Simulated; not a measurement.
# Bilayer BN: surface electronic structure

How far below the vacuum do the levels of bilayer BN lie, and where along the normal do they sit?

Program: an electronic-structure code. Level of theory: DFT, PBEsol, plane-wave PAW, default files, scalar-relativistic. Results are calculated unless marked as measured.

Most raw output is cut from this account.

The database entry behind the starting cell differs from later determinations by our own check (about 0.3 % short, minor phase), so it need not match the best structure at ambient conditions.

## 1. The starting structure

It takes space group P6_3/mmc (No. 194, hexagonal). Conventional cell: a = 2.498 Å, b = 2.498 Å, c = 6.636 Å, α = 90.00°, β = 90.00°, γ = 120.00°. Nearest to N lie 3 B at 1.44 Å. Nearest to B lie 3 N at 1.44 Å. Farther neighbours and most contacts between anions are not listed.

## 2. The crystal that the slab is cut from

The crystal itself, as given and without relaxation, is the reference for what the surface changes.

Contents of input.yaml:

```yaml
crystal:
  lattice:
    - [2.49824, 0.0, 0.0]
    - [-1.24912, 2.1635393048, 0.0]
    - [0.0, 0.0, 6.6357]
  atoms:
    - { symbol: "N", position: [0.6666666667, 0.3333333333, 0.25] }
    - { symbol: "N", position: [0.3333333333, 0.6666666667, 0.75] }
    - { symbol: B, position: [0.6666666667, 0.3333333333, 0.75] }
    - { symbol: B, position: [0.3333333333, 0.6666666667, 0.25] }
kpoints:
  mp_grid: { grid: [12, 12, 4] }
scf:
  occupations: { method: fermi_dirac, width: 0.02 }
  n_extra_bands: 12
hamiltonian:
  xc: pbesol
  pseudopotentials: { kind: paw }
output:
  forces: true
  stress: true
  efg: { contact_densities: true }
  dos:
    projected: true
    de: 0.05
    e_range: [-30, 12]
    nscf_kmesh: { grid: [18, 18, 6] }
```

Started as:

```sh
> dft run input.yaml --threads 4 --pin off --max-ram 10240MiB --backend cpu --events-out ev --progress --plain --runs-dir out
```

The job ended after 2.5 s (4 threads of Intel Xeon Platinum 8488C (Sapphire Rapids), shared host; peak memory 0.41 GiB; 5.4 s of CPU time).

Numbers from this step:

| Item | Value |
| --- | --- |
| free energy | -1067.5519 eV |
| Fermi energy | 6.816 eV |
| symmetry operations | 24 |
| pressure | 2.149 GPa |
| gap on the k-mesh | 4.190 eV |
| zero of energy | valence-band maximum |
| share of occupied states in no projected shell | 0.0047 of the occupied states in the window |

The DOS has structure finer than the step of the table below, so its rows give means over 2 eV, whole bins alone (the curve runs from -19.2 to 14.1 eV). Peaks (eV: height): total -14.5: 2.68, -4.1: 2.95, 11.6: 3.57, 12.1: 2.73; N 2p -8.0: 1.35, -4.1: 1.90, -3.2: 1.23, -1.4: 1.27; B 2p -14.5: 1.00, -4.1: 0.943, 4.8: 1.24, 11.6: 1.69; B 2s -17.4: 0.277, 10.2: 0.436, 12.1: 0.369, 13.2: 0.499; N 2s -14.5: 1.49, 11.6: 0.362.

DOS against E, zero at the valence-band maximum; means over each step; values in states/eV/cell:

| E (eV) | total | N 2p | B 2p | B 2s | N 2s |
| --- | --- | --- | --- | --- | --- |
| -18 | 0.241 | 0.00506 | 0.0276 | 0.0824 | 0.124 |
| -16 | 0.920 | 0.0413 | 0.262 | 0.148 | 0.460 |
| -14 | 0.839 | 0.0134 | 0.314 | 0.0368 | 0.467 |
| -12 | 0 | 0 | 0 | 0 | 0 |
| -10 | 5.2e-4 | 3.5e-4 | 3.9e-5 | 1.1e-4 | 7.2e-6 |
| -8 | 1.08 | 0.701 | 0.176 | 0.162 | 0.0334 |
| -6 | 1.13 | 0.717 | 0.247 | 0.124 | 0.0347 |
| -4 | 1.86 | 1.21 | 0.559 | 0.0604 | 0.0196 |
| -2 | 1.44 | 1.05 | 0.363 | 0.0105 | 0.00476 |
| 0 | 0.495 | 0.444 | 0.0465 | 3.2e-5 | 1.4e-4 |
| 2 | 0 | 0 | 0 | 0 | 0 |
| 4 | 0.316 | 0.0205 | 0.283 | 1.1e-5 | 4.3e-4 |
| 6 | 0.937 | 0.171 | 0.627 | 0.0277 | 0.0300 |
| 8 | 0.731 | 0.174 | 0.335 | 0.0483 | 0.0546 |
| 10 | 1.08 | 0.117 | 0.310 | 0.253 | 0.178 |
| 12 | 2.16 | 0.243 | 0.675 | 0.293 | 0.197 |

Simulated valence spectra by photon energy, shown to 13 eV, since a deeper line would dwarf them at some energies; the 100 % can be that line's tail at the edge; this run's widths, added to any smearing of the DOS itself: Gaussian 0.15 eV, Lorentzian 0.1 eV. Intensity against binding energy, zero at the valence-band maximum; values in % of the maximum within 13 eV:

| binding energy (eV) | 21.2 eV | 40.8 eV | 600 eV | 1486.7 eV | 9251.7 eV |
| --- | --- | --- | --- | --- | --- |
| -1 | 0.725 | 0.775 | 0.689 | 0.512 | 0.350 |
| 0 | 20.5 | 22.8 | 16.9 | 9.48 | 2.19 |
| 1 | 47.4 | 50.2 | 36.3 | 20.5 | 5.02 |
| 2 | 60.0 | 61.4 | 46.3 | 28.9 | 12.1 |
| 3 | 61.9 | 62.7 | 53.0 | 38.2 | 24.3 |
| 4 | 92.0 | 92.2 | 80.9 | 61.0 | 42.3 |
| 5 | 60.4 | 61.8 | 72.2 | 67.0 | 62.9 |
| 6 | 41.7 | 44.3 | 65.1 | 67.0 | 69.5 |
| 7 | 29.7 | 33.0 | 59.5 | 65.9 | 73.2 |
| 8 | 59.6 | 63.4 | 92.4 | 94.1 | 96.0 |
| 9 | 8.65 | 9.64 | 15.3 | 15.7 | 15.7 |
| 10 | 0.613 | 0.712 | 1.65 | 2.00 | 2.44 |
| 11 | 0.297 | 0.398 | 1.54 | 2.09 | 2.78 |
| 12 | - | 0.346 | 2.30 | 3.31 | 4.60 |

Maxima picked by a test of local sharpness, so broad peaks and shoulders can be missing; peaks within 0.45 eV of a curve's cut are left out. Valence peaks, by row:

| photon energy (eV) | binding energy (eV) | height (% of the maximum within 13 eV) | main shell | its share (%) |
| --- | --- | --- | --- | --- |
| 21.2 | 8.12 | 66.83 | N 2p | 79.15 |
| 21.2 | 4.12 | 100 | N 2p | 76.82 |
| 21.2 | 3.22 | 69.18 | N 2p | 78.68 |
| 21.2 | 2.62 | 65.1 | N 2p | 80.18 |
| 21.2 | 1.52 | 64.83 | N 2p | 84.88 |
| 21.2 | 0.6202 | 48.16 | N 2p | 92.91 |
| 40.8 | 14.52 | 43.69 | N 2s | 65.04 |
| 40.8 | 8.12 | 70.94 | N 2p | 83.71 |
| 40.8 | 4.12 | 100 | N 2p | 86.23 |
| 40.8 | 3.22 | 69.77 | N 2p | 87.58 |
| 40.8 | 2.62 | 65.96 | N 2p | 88.84 |
| 40.8 | 1.47 | 67.1 | N 2p | 92.26 |
| 40.8 | 0.5702 | 52.21 | N 2p | 96.73 |
| 600 | 14.52 | 620.4 | N 2s | 96.95 |
| 600 | 8.12 | 100 | N 2p | 43.69 |
| 600 | 6.77 | 65.64 | N 2p | 35.39 |
| 600 | 5.07 | 72.79 | N 2p | 52.36 |
| 600 | 4.17 | 87.87 | N 2p | 71.59 |
| 600 | 3.22 | 59.15 | N 2p | 76.01 |
| 600 | 2.67 | 52.74 | N 2p | 81.47 |
| 600 | 1.52 | 48.57 | N 2p | 93.59 |
| 600 | 0.5702 | 38.02 | N 2p | 97.73 |
| 1487 | 14.52 | 935.8 | N 2s | 97.78 |
| 1487 | 8.12 | 100 | B 2s | 43.01 |
| 1487 | 6.82 | 71.51 | N 2s | 42.79 |
| 1487 | 5.07 | 68.06 | N 2s | 38.49 |
| 1487 | 4.17 | 66.77 | N 2p | 51.92 |
| 1487 | 3.22 | 42.82 | N 2p | 57.86 |
| 1487 | 1.52 | 28.16 | N 2p | 88.95 |
| 1487 | 0.5702 | 21.28 | N 2p | 96.22 |
| 9252 | 14.52 | 1338 | N 2s | 98.4 |
| 9252 | 8.07 | 100 | N 2s | 48.47 |
| 9252 | 6.82 | 77.92 | N 2s | 56.5 |
| 9252 | 5.12 | 64.5 | N 2s | 58.25 |
| 9252 | 3.22 | 27.36 | N 2s | 52.38 |

The spectra weight each projected shell by its atomic cross section (Dirac–Hartree–Slater) and angular factor, for linear light with the analyser at 30° from the polarisation. Broadening, on top of any smearing of the DOS itself: a Gaussian of 0.15 eV and a Lorentzian of 0.1 eV plus 0 times the binding energy (full widths), Fermi edge at 20 K. Curves are cut 10 eV under the photon energy, above any shell that the free atom's threshold puts out of reach, or at the lower edge of the window: 11.2 eV at 21.2 eV, 19.3 eV at 40.8 eV, 19.3 eV at 600 eV, 19.3 eV at 1486.7 eV and 19.3 eV at 9251.7 eV. Dipole terms alone, which is rough above 3 keV; no background, satellites or final-state effects.

Share of each shell in the spectrum's area (%), by photon energy:

| shell | 21.2 eV | 40.8 eV | 600 eV | 1486.7 eV | 9251.7 eV |
| --- | --- | --- | --- | --- | --- |
| N 2s | 0.0 | 9.6 | 69.2 | 80.8 | 89.4 |
| N 2p | 81.3 | 75.4 | 18.8 | 8.0 | 1.2 |
| B 2s | 2.4 | 4.9 | 11.1 | 10.9 | 9.4 |
| B 2p | 16.2 | 10.1 | 0.9 | 0.3 | 0.0 |

Cross sections used, in Mb an electron:

| shell | 21.2 eV | 40.8 eV | 600 eV | 1486.7 eV | 9251.7 eV |
| --- | --- | --- | --- | --- | --- |
| N 2s | - | 0.52 | 0.0060 | 5.8e-4 | 2.6e-6 |
| N 2p | 3.1 | 1.3 | 6.8e-4 | 2.8e-5 | 2.1e-8 |
| B 2s | 0.80 | 0.48 | 0.0018 | 1.4e-4 | 5.0e-7 |
| B 2p | 1.6 | 0.36 | 7.6e-5 | 2.4e-6 | 1.4e-9 |

## 3. Relaxation

System of this step: BN. The cell holds 4 atoms: 2 N and 2 B. Its edges and angles: a = 2.498 Å, b = 2.498 Å, c = 18.318 Å, α = 90.0°, β = 90.0°, γ = 120.0°. It derives from BN. How the cell was made: sheets cut from a layered crystal; 2 sheets. Regions: L1, 2 atoms (1 B and 1 N); L2, 2 atoms (1 B and 1 N). Vacuum lies along c.

The cut or typed positions aren't at rest, and spectra shift with geometry, so the relaxation comes first. A dispersion term is on, which sets the spacing of the sheets.

Contents of input.yaml:

```yaml
crystal:
  lattice:
    - [2.49824, 0.0, 0.0]
    - [-1.24912, 2.163539305, 0.0]
    - [0.0, 0.0, 18.31785]
  atoms:
    - { symbol: "N", position: [0.333333333, 0.666666667, 0.590563303] }
    - { symbol: B, position: [0.666666667, 0.333333333, 0.590563303] }
    - { symbol: "N", position: [0.666666667, 0.333333333, 0.409436697] }
    - { symbol: B, position: [0.333333333, 0.666666667, 0.409436697] }
kpoints:
  mp_grid: { grid: [12, 12, 1] }
scf:
  occupations: { method: fermi_dirac, width: 0.02 }
  n_extra_bands: 8
hamiltonian:
  xc: pbesol
  pseudopotentials: { kind: paw }
  dispersion: d3bj
output:
  forces: true
  write_potential: true
  volumetric_format: []
relax:
  f_tol: 0.03
  max_steps: 45
```

The job ended after 1.1 s (4 threads; peak memory 0.43 GiB).

The steps of the relaxation:

| step | energy less that of the first step (eV) | largest force component (eV/Å) |
| --- | --- | --- |
| 1 | 0.0000 | 0.0461 |
| 2 | 0.0006 | 0.0180 |
| 3 | -0.0004 | 0.0131 |

Relaxation step 2 was tried and not accepted.

Forces are held to the 12 operations that the run works with; a distortion that breaks them can't arise in this run.

The atoms that moved most (Å):

| atom | dx | dy | dz | length |
| --- | --- | --- | --- | --- |
| B4 | 0.000 | 0.000 | 0.023 | 0.023 |
| B2 | 0.000 | 0.000 | -0.023 | 0.023 |
| N1 | 0.000 | 0.000 | -0.020 | 0.020 |
| N3 | 0.000 | 0.000 | 0.020 | 0.020 |

The relaxed structure:

```xyz
4
Lattice="2.4982 0.0000 0.0000 -1.2491 2.1635 0.0000 0.0000 0.0000 18.3178" Properties=species:S:1:pos:R:3
N     0.0000    1.4424   10.7983
B     1.2491    0.7212   10.7945
N     1.2491    0.7212    7.5195
B     0.0000    1.4424    7.5234
```

Numbers from this step:

| Property | Result |
| --- | --- |
| free energy | -1067.8219 eV |
| Fermi energy | 0.1223 eV |
| symmetry operations | 12 |
| gap on the k-mesh | 4.420 eV |
| ionisation potential, upper face | 5.951 eV |
| upper vacuum level less the lowest empty level (Kohn–Sham affinity) | 1.531 eV |
| ionisation potential, lower face | 5.951 eV |

(Part 1 of 3 ends here.)

[Logs are printed without paths, hosts, clocks, repeated set-up lines and the standing remarks that a program may print on its own settings, such as how far it seeks lower states.]

[Hosts, paths, dates, database ids (printed as entryN), source tags and the programs' standing remarks are cut or masked in the printed files.]

[Maps of the electrostatic potential energy from the program leave out the sawtooth potential of an applied field or a dipole correction, so their vacuum need not be flat; work functions include it.]
